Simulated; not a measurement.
# HfO2 (Fm-3m): mode 4 T1u against volume, fitted and tested on a withheld row

System: HfO2 (Fm-3m), 2 O and 1 Hf in the cell. From the study “HfO2 (Fm-3m): zone-centre modes under pressure”.

Method: DFT PBEsol, scalar-relativistic, plane waves, PAW; PAW set soft_1. Settings shared by all rows: cutoff 420 eV. These are harmonic frequencies at zero temperature: anharmonic shifts, linewidths and thermal expansion are left out. Spin-orbit coupling is left out, which can matter for the heavy elements here. The PAW files were made for PBE; the program adapts parts of them to the functional of the run, but their partial waves stay those of PBE, an approximation that was not tested in this session. Only the zone centre was solved, so an instability at another wavevector cannot show here.

Without the LO-TO term; each mode is tracked from rest by its pattern, and modes that stay within 0.3 cm⁻¹ of each other stand once; shape and atoms are relaxed in each cell where symmetry leaves them free.

Results; the value marked ? is withheld:

```
volume (Å³/atom)  mode 4 T1u (cm⁻¹)
          9.6276              339.3
          9.8415              318.4
          10.055              297.7
          10.269              277.2
          10.483              256.8
           10.59              246.6
          10.697              236.3
          10.911                  ?
          11.125              194.6
          11.339              172.9
```

Q: What mode 4 T1u should the row at volume = 10.911 Å³/atom hold? Fit a suitable law to the other rows.

**Law.** A mode obeys ln ω = const − γ ln V where its Grüneisen parameter γ is constant; over this range γ drifts, so a cubic in u = ln(V/10.59) is fitted. In symbols, ln ω = c0 + c1 u + c2 u² + c3 u³, with mode 4 T1u in cm⁻¹.

**Fit.** Least squares on 9 rows gives c0 = 5.5082, c1 = -4.1403, c2 = -12.365 and c3 = -42.9995.

```csv
volume (Å³/atom),ln ω,computed,fit,computed − fit
9.6276,5.8269,339.3,339.55,-0.25
9.8415,5.7633,318.4,318.04,0.36
10.055,5.6961,297.7,297.55,0.15
10.269,5.6247,277.2,277.32,-0.12
10.483,5.5483,256.8,256.98,-0.18
10.59,5.5078,246.6,246.71,-0.11
10.697,5.4651,236.3,236.34,-0.04
11.125,5.2709,194.6,194.21,0.39
11.339,5.1527,172.9,173.09,-0.19
```

At u = 0 the slope gives γ = −c1 = 4.14, and γ changes by −2 c2 = 24.7 per unit of ln V.

**Prediction.** At volume = 10.911 Å³/atom, the fit gives ln ω = 5.3724, so the law predicts 215.38 cm⁻¹. The computed value is 215.6 cm⁻¹, 0.22 above the prediction (0.1 % of it). The row lies between fitted rows, so this is an interpolation.

Measured cost of this study's runs, whether or not they are used above (PBEsol, HfO2, 3 atoms, cutoff 420 eV), all on 4 threads of AMD EPYC 7B13 (Zen 3), shared host:

| run | k-mesh | runs | wall time |
| --- | --- | --- | --- |
| cell relaxation | 6×6×6 | 1 | 2.2 s |
| cell relaxation | 8×8×8 | 2 | 1.7 to 2.6 s each |
| DFPT phonons and Raman tensors | 8×8×8 | 1 | 2.4 min |
| SCF | 8×8×8 | 9 | 0.6 to 0.9 s each |
| DFPT phonons | 8×8×8 | 9 | 9.6 to 12 s each |

[Logs are printed without paths, hosts, clocks, repeated set-up lines and the standing remarks that a program may print on its own settings, such as how far it seeks lower states.]

[Hosts, paths, dates, database ids (printed as entryN), source tags and the programs' standing remarks are cut or masked in the printed files.]
